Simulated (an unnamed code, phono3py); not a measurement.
### SrCl2 (Fm-3m): lattice thermal conductivity

Symmetry: Fm-3m, No. 225, cubic system. The conventional cell has a = 6.995 Å, b = 6.995 Å, c = 6.995 Å, α = 90.00°, β = 90.00°, γ = 90.00°. Nearest to Sr lie 8 Cl at 3.03 Å. Nearest to Cl lie 4 Sr at 3.03 Å. Farther neighbours and most contacts between anions are not listed.

```yaml
method: DFT r2SCAN, scalar-relativistic, plane waves, PAW
program: unnamed code
settings_of_one_run: cutoff 500 eV, 4×4×4 k-mesh, fixed occupations, third order supercell 2×2×2, pair cutoff 3.647 Å, distances inside cutoff 2, atoms in the supercell 24, q-mesh of the transport sums 15×15×15, isotopes natural, dipole term asked on, 4×4×4 q-mesh
cost: 6 runs, 50 min in all on 4 threads of Arm Neoverse V1, shared host (the runs of this entry)
notes: The program’s warnings: phonon interpolation lacks quadrupole term and rigid motions undeclared. The first rung (24 atoms, cutoff 3.18 Å) gave 3.43 W/(m K) by relaxation time for 0.70 times the cost of the last; short cutoffs miss scattering channels and can err either way, and the meshes changed too. A measured thermal conductivity near room temperature is 2.3 W/m/K (arXiv:1611.05481); the calculated 3.21 W/m/K differs by +40 %. Four-phonon, defect and boundary scattering, which are left out, would lower the calculated value; thermal expansion is left out too. The conductivities include the coherence part between close branches; the shares for grains, isotopes, branches and paths are of the relaxation-time populations alone. Cubic couplings among atoms farther apart than the pair cutoff are dropped, and neither the cutoff nor the q-mesh was shown to be converged here.
highest_frequency: 227.2 cm⁻¹
debye_temperature_from_the_second_moment: 266 K
kappa_at_300_k_relaxation_time: 3.123 W/m/K
kappa_at_300_k_full_solution: 3.213 W/m/K
mean_free_path_at_half_of_kappa: 6.17 nm
share_of_kappa_above_the_three_lowest_branches: 0.296
```

The lattice of SrCl2 conducts 3.21 W/(m K) at 300 K by r2SCAN (mean over directions, full solution). The full solution lies +3 % from the relaxation-time value at 300 K, so the relaxation-time approximation serves here.

[Logs are printed without paths, hosts, clocks, repeated set-up lines and the standing remarks that a program may print on its own settings, such as how far it seeks lower states.]

[Hosts, paths, dates, database ids (printed as entryN), source tags and the programs' standing remarks are cut or masked in the printed files.]

[A step with changed settings may run another functional than the one named; its input shows which.]
